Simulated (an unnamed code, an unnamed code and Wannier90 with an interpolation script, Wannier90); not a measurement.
# G0W0 band structure of AlAs (F-43m), part 3 of 3

G0W0 gives levels on a mesh alone; what do the bands of AlAs (F-43m) look like between the points?

unnamed code; LDA, Wannier functions and G0W0, plane waves, PAW. Known limits of the many-body steps: not at the basis limit; no spin-orbit coupling.

So far. Step 2 (LDA bands): The gap is indirect, with the least direct gap 0.50 eV higher. Step 4 (Wannier functions by Wannier90 (Al:3s Al:3p As:4p) on …): Near the gap the model misses directly solved bands by 3.0 meV r.m.s. and by 20 meV at most in the window tested. This tests the starting bands, not the corrections carried with them.

**5. G0W0 at every point of the mesh: 8×8×8 mesh, 208 empty bands, screening to 160 eV**

G0W0 replaces the xc potential by the self-energy, built once from these orbitals. Only a window of levels is corrected, while the sums run over the empty bands that the input names.

This step: G0W0 on LDA, plane waves, PAW.

The input, input.yaml:

```yaml
crystal:
  lattice:
    - [0.0, 2.8304, 2.8304]
    - [2.8304, 0.0, 2.8304]
    - [2.8304, 2.8304, 0.0]
  atoms:
    - { symbol: Al, position: [0.0, 0.0, 0.0] }
    - { symbol: As, position: [0.75, 0.75, 0.75] }
kpoints:
  mp_grid: { grid: [8, 8, 8] }
hamiltonian:
  xc: lda
scf:
  occupations: { method: fixed }
gw:
  n_empty_bands: 208
  ecut_chi: 160.0
  qp_bands: [v3, c4]
  screening: { model: contour_deformation }
```

On the command line:

```sh
$ dft run input.yaml --threads 12 --pin off --max-ram 22118MiB --backend cpu --events-out ev --progress --plain --runs-dir out
```

Numbers of over 12 decimals in the logs are rounded to 6 here.

The program printed:

```text
[...]
Crystal: 2 atoms, lattice volume = 45.350 Å³
Basis set: ecut = 420 eV, 893 PW (Γ)
Bands: 13, of which v1, the nominal top of the filled ones, is band 9 counted from 1 (8 counted from 0)
Symmetry: 24 space group operations
[...]
k-points: 29 of 512 (time reversal used)
[...]
SCF iter   1: F=—  HF=-5287.488225 eV  |F-HF|=—  |Δ(HF+E_count)|=         —  Δρ=3.99e-3  dr2=3.98e-3  ethr=1.77e-3  ⟨swp⟩=4.8  Hψ=1946  notcnv=0  defer=50
[...]
SCF iter   6: F=-5287.487017 eV  HF=-5287.487017 eV  |F-HF|=1.51e-8  |Δ(HF+E_count)|=   1.04e-7  Δρ=3.01e-6  dr2=4.96e-9  ethr=2.86e-10  ⟨swp⟩=4.8  Hψ=1554  notcnv=0
SCF 1 converged in 6 iterations: F = -5287.487017 eV  dr2 = 4.96e-9
[...]
G₀W₀ screening: q 1/29
[... further progress lines ...]
SCF converged after 6 iterations
Free energy (F): -5287.487017 eV
[...]
Internal energy: -5287.487017 eV  (E = F + TS)
E sigma→0 (E₀):  -5287.487017 eV
Fermi energy:    6.121097 eV
[...]
--- Band table (eV; the first three rows and the last of 29) ---
  k-point 0: bands = [... 5 lower, -5.7885, 6.1211, 6.1211, 6.1211, 7.9698, 10.3880, 10.3880, 10.3880]
  k-point 1: bands = [... 5 lower, -5.6367, 4.6626, 5.9611, 5.9611, 8.7675, 10.6676, 10.6676, 10.7498]
  k-point 2: bands = [... 5 lower, -5.2160, 2.7078, 5.6454, 5.6454, 8.6149, 11.0057, 11.0057, 12.4443]
  k-point 28: bands = [... 5 lower, -3.8134, 1.0325, 2.9322, 3.2926, 10.3747, 11.6912, 11.7440, 12.1072]
--- G₀W₀: contour deformation, 7 samples at zero and on the imaginary axis and 3 off it, 512 q-points, 208 empty bands' worth ---
  eigenvalues of the whole cell's RPA ε∞ on this k-mesh (on a slab, of 1 + 4πα/V) = 9.5831, 9.5831, 9.5831; static W/v taken at q = 0 is 0.104351
  bands read: the sum over 217 bands ends inside a degenerate multiplet in 6 slots, whose members it reads at an even weight; the widest, k=1: bands 217 to 218 (counted from 1) at 1/2 each
    ik  band        ε_KS         Σx   Σc(E_QP)       V_xc       Z   E_QP_lin       E_QP  E_QP is
     0     7      6.1211   -15.7153     0.9535   -14.2504  0.7689     5.6068     5.6097  root
     0     8      6.1211   -15.7153     0.9535   -14.2504  0.7689     5.6068     5.6097  root
     0     9      6.1211   -15.7153     0.9535   -14.2504  0.7689     5.6068     5.6097  root
     0    10      7.9698    -9.8083    -3.8745   -14.2637  0.7831     8.5542     8.5506  root
     0    11     10.3880    -6.7135    -4.4149   -11.4947  0.7615    10.7567    10.7544  root
     0    12     10.3880    -6.7135    -4.4149   -11.4947  0.7615    10.7567    10.7544  root
     0    13     10.3880    -6.7135    -4.4149   -11.4947  0.7615    10.7567    10.7544  root
     1     7      4.6626   -15.3997     1.2744   -13.6679  0.7556     4.2022     4.2052  root
     1     8      5.9611   -15.6440     1.0055   -14.1229  0.7675     5.4425     5.4455  root
     1     9      5.9611   -15.6440     1.0055   -14.1229  0.7675     5.4425     5.4455  root
     1    10      8.7675    -9.2383    -3.9607   -13.6972  0.7776     9.2686     9.2657  root
     1    11     10.6676    -6.7326    -4.5170   -11.6157  0.7571    11.0363    11.0338  root
     1    12     10.6676    -6.7326    -4.5170   -11.6157  0.7571    11.0363    11.0338  root
     1    13     10.7498    -7.4404    -4.4611   -12.2691  0.7586    11.1199    11.1174  root
[...]
28     9      3.2926   -14.5045     2.0222   -11.9173  0.7328     2.7197     2.7277  root
    28    10     10.3747    -6.2307    -4.3214   -10.7609  0.7644    10.5842    10.5834  root
    28    11     11.6912    -7.9321    -4.9560   -13.3324  0.7353    12.1398    12.1355  root
    28    12     11.7440    -5.8134    -5.1630   -11.3383  0.7313    12.1081    12.1059  root
    28    13     12.1072    -5.5141    -4.7242   -10.4837  0.7488    12.3536    12.3526  root
```

Elapsed: 8.6 min, on 12 threads of Arm Neoverse V2, shared host; peak memory 1.7 GiB.

This step gave:

| Quantity | Value |
| --- | --- |
| bands summed | 217 |
| RPA ε∞ on this mesh (eigenvalues) | 9.583, 9.583, 9.583 |
| plane waves in the screening matrix | 181 |
| q-points in the mesh | 512 |
| G0W0 gap on the mesh | 2.076 eV |
| k of the valence top | 0, 0, 0 |
| k of the conduction bottom | 0, -0.5, -0.5 |
| starting gap on the mesh | 1.351 eV |
| Z at the valence top | 0.7689 |
| Z at the conduction bottom | 0.7888 |
| least direct G0W0 gap on the computed points | 2.941 eV |

The gap on the mesh goes from 1.35 eV to 2.08 eV, a correction of +0.72 eV. Between the two edge states, bare exchange in place of the xc potential would open the gap by 5.34 eV, and correlation takes back 4.61 eV.

**6. Interpolating the corrections**

A script adds the corrections, carried to the Wannier functions and back, to the LDA levels, along the path and on a 18×18×18 mesh.

```
G0W0 gap over the zone     : 2.076 eV
valence top at             : Γ
conduction bottom at       : X
starting gap over the zone : 1.351 eV
least direct G0W0 gap      : 2.941 eV
G0W0 gap on the mesh       : 2.076 eV
valence width, start       : 5.582 eV
valence width, G0W0        : 5.568 eV
gap by a rigid shift       : 2.076 eV
```

Levels solved directly plus the interpolated quasiparticle correction. Limits: finite bands, cutoff and mesh; no spin-orbit coupling. The quasiparticle bands at the labelled points (eV, zero at the valence-band top of each set):

| point | band 7 | band 8 | band 9 | band 10 |
| --- | --- | --- | --- | --- |
| Γ | 0.00 | 0.00 | 0.00 | 2.94 |
| halfway | -3.20 | -1.39 | -1.39 | 3.32 |
| X | -5.42 | -2.25 | -2.25 | 2.07 |
| halfway | -5.34 | -2.79 | -2.15 | 2.45 |
| U | -5.15 | -3.48 | -1.87 | 2.93 |
| jump to K | -5.15 | -3.48 | -1.87 | 2.93 |
| halfway | -3.68 | -2.04 | -0.48 | 4.60 |
| Γ | 0.00 | 0.00 | 0.00 | 2.94 |
| halfway | -3.40 | -0.49 | -0.49 | 3.46 |
| L | -5.57 | -0.86 | -0.86 | 2.96 |
| halfway | -5.25 | -2.74 | -1.59 | 4.45 |
| W | -5.07 | -3.26 | -2.88 | 4.97 |
| halfway | -5.27 | -2.77 | -2.60 | 3.16 |
| X | -5.42 | -2.25 | -2.25 | 2.07 |

The same for LDA:

| point | band 7 | band 8 | band 9 | band 10 |
| --- | --- | --- | --- | --- |
| Γ | 0.00 | 0.00 | 0.00 | 1.85 |
| X | -5.44 | -2.17 | -2.17 | 1.35 |
| U | -5.18 | -3.42 | -1.80 | 2.15 |
| K | -5.18 | -3.42 | -1.80 | 2.15 |
| Γ | 0.00 | 0.00 | 0.00 | 1.85 |
| L | -5.58 | -0.82 | -0.82 | 2.02 |
| W | -5.09 | -3.19 | -2.83 | 4.25 |
| X | -5.44 | -2.17 | -2.17 | 1.35 |

The first set of quasiparticle bands as a text plot (rows in eV):

```
    4.8 |                       +                      +++++
    4.3 |   +                  + +++                 ++
    3.9 |  + ++             +++     +     +         +       +
    3.4 | +    +           +         +   + +++     +         +
    3.0 |+      +        ++           +++     +++++           +
    2.6 |        +     ++
    2.1 |         +++++                                        ++
    1.7 |
    1.2 |
    0.8 |
    0.4 |
   -0.1 |**                      **********
   -0.5 |  **                   *   **  *  ****
   -1.0 |  * **              ***  **     *     ******
   -1.4 |      *           **    *  *              * **
   -1.8 |   *   **       **     *         *         *  *
   -2.3 |    **   *******         **                 *  *      **
   -2.7 |              *       *           *          *  ******
   -3.2 |      *        *    **  *                     ******
   -3.6 |                ****   *           *
   -4.0 |       *              *             *
   -4.5 |        *           **               *
   -4.9 |         **       **                           ****
   -5.4 |           *******                    *********    *****
         Γ           X  U|K            Γ         L        W     X
```

Minima of the lowest conduction band, from levels solved directly at the displaced points, plus the interpolated correction; masses are left empty at degenerate points, on flat bands and where the interpolated correction rules the curvature; G0W0 masses are rough. Conduction valleys, by row:

| point | k (reciprocal lattice) | valleys in the zone | G0W0 level above the valence top (eV) | LDA level above the valence top (eV) | G0W0 principal masses (m_e) | LDA principal masses (m_e) |
| --- | --- | --- | --- | --- | --- | --- |
| X | -0.500 -0.500 0.000 | 3 | 2.076 | 1.351 | 0.225 0.225 0.744 | 0.235 0.235 0.842 |
| Γ | 0.000 0.000 0.000 | 1 | 2.941 | 1.849 | 0.139 0.139 0.139 | 0.105 0.105 0.105 |
| L | 0.000 0.000 -0.500 | 4 | 2.957 | 2.017 | 0.150 0.150 1.782 | 0.139 0.139 1.651 |

Second differences of levels solved directly at the displaced points, plus the interpolated correction, at the quasiparticle band edges; no spin-orbit coupling; left empty where the band is flat or the interpolated correction rules the curvature. Effective masses, by row:

| carrier | point | Cartesian direction | band | LDA mass (m_e) | G0W0 mass (m_e) |
| --- | --- | --- | --- | --- | --- |
| hole | Γ | 100 | 9 | 0.48 | 0.473 |
| hole | Γ | 100 | 8 | 0.48 | 0.473 |
| hole | Γ | 010 | 9 | 0.48 | 0.473 |
| hole | Γ | 010 | 8 | 0.48 | 0.473 |
| hole | Γ | 001 | 9 | 0.48 | 0.473 |
| hole | Γ | 001 | 8 | 0.48 | 0.473 |
| hole | Γ | 110 | 8 | 0.48 | 0.473 |
| hole | Γ | 110 | 7 | 0.09 | 0.113 |
| hole | Γ | 111 | 9 | 1.217 | 1.572 |
| hole | Γ | 111 | 8 | 1.217 | 1.572 |
| hole | Γ | 111 | 7 | 0.086 | 0.105 |
| electron | X | 100 | 10 | 0.235 | 0.225 |
| electron | X | 010 | 10 | 0.235 | 0.225 |
| electron | X | 001 | 10 | 0.843 | 0.744 |
| electron | X | 110 | 10 | 0.235 | 0.225 |
| electron | X | 111 | 10 | 0.309 | 0.293 |

Corrections by starting level (eV, on the run's own energy scale, so only their differences matter):

| start | correction |
| --- | --- |
| -5.58 | −0.50 |
| -4.99 | −0.49 |
| -3.19 | −0.58 |
| -2.48 | −0.48 |
| -1.61 | −0.57 |
| -1.06 | −0.53 |
| -0.16 | −0.52 |
| 0.00 | −0.51 |
| 1.35 | +0.21 |
| 2.15 | +0.26 |
| 3.14 | +0.27 |
| 3.64 | +0.34 |
| 4.55 | +0.37 |
| 5.01 | +0.35 |
| 5.67 | +0.36 |
| 6.41 | +0.34 |
| 7.72 | +0.26 |
| 10.19 | +0.27 |

**7. LDA+SOC bands, for comparison**

Spin-orbit coupling can split or shift the edges; a non-collinear run measures by how much.

This step: DFT, LDA with spin-orbit coupling, plane waves, PAW.

input.yaml, the sections that differ from step 5:

```yaml
kpoints:
  mp_grid: { grid: [8, 8, 8] }
  band_path:
    path:
      - [[0.0, 0.0, 0.0], [-0.5, -0.5, 0.0], [-0.375, -0.375, 0.25]]
      - [[-0.375, 0.0, 0.375], [0.0, 0.0, 0.0], [0.0, 0.0, 0.5], [-0.5, -0.25, 0.25], [-0.5, -0.5, 0.0]]
    npoints: 10
scf:
  occupations: { method: fermi_dirac, width: 0.02 }
  n_extra_bands: 8
magnetization:
  noncollinear: true
  spin_orbit: true
output:
  eigenvalues: true
# crystal, hamiltonian: as in step 5
# gw: removed
```

The program printed:

```text
[...]
non-collinear run that drives no moment, with spin-orbit: no starting moment large enough to seed its density (crystal.atoms[].spin), no starting occupations that ask for one, no magnetisation constraint and no magnetic field, so the semilocal B_xc is pinned to zero
Crystal: 2 atoms, lattice volume = 45.350 Å³
Basis set: ecut = 420 eV, 893 PW (Γ)
Bands: 26, of which v1, the nominal top of the filled ones, is band 18 counted from 1 (17 counted from 0)
Symmetry: 24 space group operations + 24 with time reversal
[...]
k-points: 29 of 512 (time reversal used)
Projection manifold: j_resolved (fully-relativistic pseudo-atomic orbitals)
[...]
SCF iter   1: F=—  HF=-5287.852771 eV  |F-HF|=—  |Δ(HF+E_count)|=         —  Δρ=3.69e-2  dr2=7.47e-1  dr2_m=0.00e0 (ungated)  ethr=3.10e-3  |M|=0.00e0 ∫|m|=0.00e0 μB  |m|>n=0.0e0 m-floor=0.0e0 τ_xc=0.0e0  β_m=0.30  ⟨swp⟩=7.6  Hψ=4539  notcnv=0
[...]
SCF iter   7: F=-5287.605379 eV  HF=-5287.605379 eV  |F-HF|=5.68e-10  |Δ(HF+E_count)|=   3.22e-9  Δρ=1.54e-6  dr2=7.22e-10  dr2_m=0.00e0 (ungated)  ethr=5.50e-10  |M|=0.00e0 ∫|m|=0.00e0 μB  |m|>n=0.0e0 m-floor=0.0e0 τ_xc=0.0e0  ⟨swp⟩=3.0  Hψ=2028  notcnv=0
SCF 1 converged in 7 iterations: F = -5287.605379 eV  dr2 = 7.22e-10
[...]
SCF converged after 7 iterations
Magnetization: |M| = 0.0000 μB,  M = (+0.0000, +0.0000, +0.0000) μB
Absolute magnetization: 0.0000 μB (∫|m|)
  site 0: m = (+0.0000, +0.0000, +0.0000) μB, |m| = 0.0000 μB  (R = 1.01 Å)
  site 1: m = (+0.0000, +0.0000, +0.0000) μB, |m| = 0.0000 μB  (R = 1.01 Å)
Free energy (F): -5287.605379 eV
[...]
Internal energy: -5287.605379 eV  (E = F + TS)
E sigma→0 (E₀):  -5287.605379 eV
Fermi energy:    6.843221 eV
[...]
--- Band table (eV; the first three rows and the last of 29) ---
  k-point 0: bands = [... 14 lower, 6.2224, 6.2224, 6.2224, 6.2224, 7.9713, 7.9713, 10.3649, 10.3649, ... 4 higher]
  k-point 1: bands = [... 14 lower, 5.8674, 5.8674, 6.0585, 6.0586, 8.7689, 8.7689, 10.6496, 10.6496, ... 4 higher]
  k-point 2: bands = [... 14 lower, 5.5502, 5.5502, 5.7372, 5.7374, 8.6155, 8.6155, 10.9885, 10.9885, ... 4 higher]
  k-point 28: bands = [... 14 lower, 2.8583, 2.9895, 3.2956, 3.3005, 10.3696, 10.3717, 11.6336, 11.7372, ... 4 higher]
```

Wall time 2 s (12 threads); peak memory 0.59 GiB.

This step gave:

```yaml
filled_bands: 18
gap: 1.250 eV
valence_top_at: Γ
conduction_bottom_at: X
least_direct_gap: 1.749 eV
```

The gap stands −0.10 eV against LDA.

The electronic bands at the labelled points (eV, zero at the top of the highest nominally filled band):

| point | band 15 | band 16 | band 17 | band 18 | band 19 | band 20 | band 21 | band 22 |
| --- | --- | --- | --- | --- | --- | --- | --- | --- |
| Γ | 0.00 | 0.00 | 0.00 | 0.00 | 1.75 | 1.75 | 4.14 | 4.14 |
| halfway | -1.51 | -1.51 | -1.37 | -1.37 | 2.41 | 2.41 | 3.58 | 3.58 |
| X | -2.33 | -2.33 | -2.20 | -2.20 | 1.25 | 1.25 | 2.11 | 2.11 |
| halfway | -2.85 | -2.80 | -2.17 | -2.17 | 1.60 | 1.61 | 2.83 | 2.87 |
| U | -3.57 | -3.48 | -1.90 | -1.89 | 2.05 | 2.06 | 4.77 | 4.82 |
| jump to K | -3.57 | -3.48 | -1.90 | -1.89 | 2.05 | 2.06 | 4.77 | 4.82 |
| halfway | -2.15 | -2.07 | -0.56 | -0.55 | 3.50 | 3.53 | 4.75 | 4.79 |
| Γ | 0.00 | 0.00 | 0.00 | 0.00 | 1.75 | 1.75 | 4.14 | 4.14 |
| halfway | -0.67 | -0.67 | -0.49 | -0.48 | 2.39 | 2.39 | 4.77 | 4.77 |
| L | -1.01 | -1.01 | -0.83 | -0.83 | 1.92 | 1.92 | 4.54 | 4.54 |
| halfway | -2.84 | -2.77 | -1.66 | -1.62 | 3.46 | 3.52 | 4.07 | 4.07 |
| W | -3.36 | -3.23 | -2.93 | -2.92 | 4.15 | 4.15 | 5.41 | 5.51 |
| halfway | -2.86 | -2.77 | -2.63 | -2.62 | 2.32 | 2.32 | 3.20 | 3.25 |
| X | -2.33 | -2.33 | -2.20 | -2.20 | 1.25 | 1.25 | 2.11 | 2.11 |

**8. HSE06 bands, for comparison**

This step: DFT, HSE06, plane waves, PAW.

Edit input.yaml of step 7 so:

```diff
@@ -9,3 +9,3 @@
 kpoints:
-  mp_grid: { grid: [8, 8, 8] }
+  mp_grid: { grid: [4, 4, 4] }
   band_path:
@@ -16,10 +16,11 @@
 hamiltonian:
-  xc: lda
+  xc: hse06
 scf:
-  occupations: { method: fermi_dirac, width: 0.02 }
-  n_extra_bands: 8
-magnetization:
-  noncollinear: true
-  spin_orbit: true
+  occupations: { method: fixed }
+  n_extra_bands: 4
 output:
   eigenvalues: true
+  write_density: true
+  write_potential: true
+  elf: true
+  volumetric_format: npy
```

The program printed:

```text
[...]
davidson cushion auto → on  (no smearing: the cushion is to keep the highest requested band from converging to the state above it; pin scf.eigensolver.cushion to override)
Crystal: 2 atoms, lattice volume = 45.350 Å³
Basis set: ecut = 420 eV, 893 PW (Γ)
Bands: 13, of which v1, the nominal top of the filled ones, is band 9 counted from 1 (8 counted from 0)
Symmetry: 24 space group operations
[...]
k-points: 8 of 64 (time reversal used)
[...]
SCF iter   1: F=—  HF=-5394.484405 eV  |F-HF|=—  |Δ(HF+E_count)|=         —  Δρ=7.30e-4  dr2=1.42e-4  ethr=1.77e-3  ⟨swp⟩=2.0  Hψ=706  notcnv=0
[...]
SCF iter   2: F=-5394.484495 eV  HF=-5394.484454 eV  |F-HF|=4.07e-5  |Δ(HF+E_count)|=   4.95e-5  Δρ=3.22e-4  dr2=2.35e-5  ethr=7.90e-7  ⟨swp⟩=5.2  Hψ=371  notcnv=0
SCF 1 stopped early in 2 iterations: F = -5394.484495 eV  dr2 = 2.35e-5
[...]
Exchange kernel: α = 0.2500, screened, ω = 0.2079 Å⁻¹, Wigner–Seitz truncation, v(0) = 1026.9913 eV·Å³, q-mesh 4×4×4, nearest image of the exchange supercell L = 16.01 Å, pair-density grid 15×15×15, without the augmentation charges, whose exchange is taken in its separable form by FFT convolution over the k-point mesh (sized by the pseudopotential files, 24×24×24 at the most), smooth part of the exact exchange by density-matrix convolution
Frozen-core exchange: fock
SCF iter   1: F=—  HF=-5396.232190 eV  |F-HF|=—  |Δ(HF+E_count)|=         —  Δρ=4.30e-3  dr2=5.70e-3  ethr=1.31e-6  ⟨swp⟩=7.0  Hψ=568  notcnv=0
[...]
SCF iter   6: F=-5396.227866 eV  HF=-5396.227866 eV  |F-HF|=4.08e-7  |Δ(HF+E_count)|=   6.81e-6  Δρ=4.84e-5  dr2=3.98e-6  ethr=2.33e-9  ⟨swp⟩=3.6  Hψ=569  notcnv=0
SCF 2 stopped early in 6 iterations: F = -5396.227866 eV  dr2 = 3.98e-6
hybrid outer 1: dexx = +4.240e-3 eV, tail = 4.71e-5 eV
[...]
Frozen-core exchange: fock
SCF iter   1: F=—  HF=-5396.228127 eV  |F-HF|=—  |Δ(HF+E_count)|=         —  Δρ=7.76e-5  dr2=1.38e-6  ethr=1.31e-6  ⟨swp⟩=2.1  Hψ=241  notcnv=0
[...]
SCF iter   3: F=-5396.228128 eV  HF=-5396.228128 eV  |F-HF|=2.87e-8  |Δ(HF+E_count)|=   1.15e-6  Δρ=1.33e-5  dr2=5.45e-8  ethr=9.26e-11  ⟨swp⟩=4.6  Hψ=430  notcnv=0
SCF 3 converged in 3 iterations: F = -5396.228128 eV  dr2 = 5.45e-8
hybrid outer 2: dexx = +1.398e-6 eV, tail = 1.52e-7 eV, Δε = 3.01e-3 eV (about 2.63e-4 eV left of the loop's levels)
[...]
hybrid SCF converged: 2 outer / 9 inner (+2 warm-up), last move |dexx| = 1.40e-6 eV, tail = 1.52e-7 eV
Stability not checked: this state was not tested for a lower state beside it, because the functional holds exact exchange (a hybrid, or Hartree-Fock), whose exchange loop this test does not read (fock_operator; see scf.lower_state_search)
Free energy (F): -5396.228128 eV
Frozen-core exchange: fock
[...]
Internal energy: -5396.228128 eV  (E = F + TS)
E sigma→0 (E₀):  -5396.228128 eV
Fermi energy:    5.937378 eV
[...]
--- Band table (eV; the first three rows and the last of 8) ---
  k-point 0: bands = [... 5 lower, -7.0948, 5.9374, 5.9374, 5.9374, 8.9262, 11.0992, 11.0992, 11.0992]
  k-point 1: bands = [... 5 lower, -6.4470, 2.3089, 5.4234, 5.4234, 9.4061, 11.7573, 11.7573, 13.4191]
  k-point 2: bands = [... 5 lower, -5.4898, -0.1633, 5.0399, 5.0399, 8.8917, 11.4814, 11.4814, 14.6368]
  k-point 7: bands = [... 5 lower, -4.8256, 0.3746, 2.4941, 2.9043, 11.0322, 12.5970, 12.6575, 12.8659]
```

The job ended after 25 s (12 threads; peak memory 0.68 GiB; 3.4 min of CPU time).

Numbers from this step:

| Quantity | Value |
| --- | --- |
| filled bands | 9 |
| gap | 2.089 eV |
| valence top at | Γ |
| conduction bottom at | X |
| least direct gap | 2.989 eV |

The gap stands +0.74 eV against LDA.

**9. Outcome**

| Item | Value |
| --- | --- |
| LDA gap | 1.35 eV |
| G0W0 gap over the zone | 2.08 eV, indirect |
| least direct G0W0 gap, in the model | 2.94 eV |
| with the spin-orbit change | 1.97 eV |
| GW settings | 8×8×8 mesh, 208 empty bands, screening to 160 eV |
| known limits | not at the basis limit; no spin-orbit coupling |

**Reading.** The Wannier model follows the LDA bands to 3 meV r.m.s. near the gap. The G0W0 gap over the zone is 2.08 eV, indirect, from Γ to X; on the mesh alone it is 2.08 eV, nearly the same. The valence width in the model goes from 5.58 eV to 5.57 eV. At the band edge the lightest electron mass is 0.23 m_e at the start and 0.23 m_e in G0W0; the G0W0 masses rest on corrections from the 8×8×8 mesh alone and are rough. LDA+SOC gives a gap of 1.25 eV on the same path, a spin-orbit change of −0.10 eV that would bring the G0W0 gap to 1.97 eV. HSE06 gives a gap of 2.09 eV on the same path. Against experiment, by G0W0@LDA with the spin-orbit change: the direct gap of 2.84 eV lies −0.18 eV from the measured 3.018 eV (direct, 300 K, quoted 2023). An exciton line or allowed optical edge lies below the quasiparticle gap by the binding energy; a forbidden edge can push the onset above it. The calculation has static nuclei and no excitons; a measured gap holds zero-point and thermal motion, which mostly lowers it. Bands and cutoff are finite, so the gap is not at the basis limit. The miss can reach some tenths of an eV and take either sign; the mesh is an error of its own. Above the frozen window of the model the interpolated levels need not meet the computed ones, even at points of the mesh.

[Paths, hosts, dates, memory and timing lines, banners, echoed tables and standing remarks are left out of the program output.]

[Logs are printed without paths, hosts, clocks, repeated set-up lines and the standing remarks that a program may print on its own settings, such as how far it seeks lower states.]

[Runs of the session that timed out or met a known fault of the program may be left out.]

[Hosts, paths, dates, database ids (printed as entryN), source tags and the programs' standing remarks are cut or masked in the printed files.]
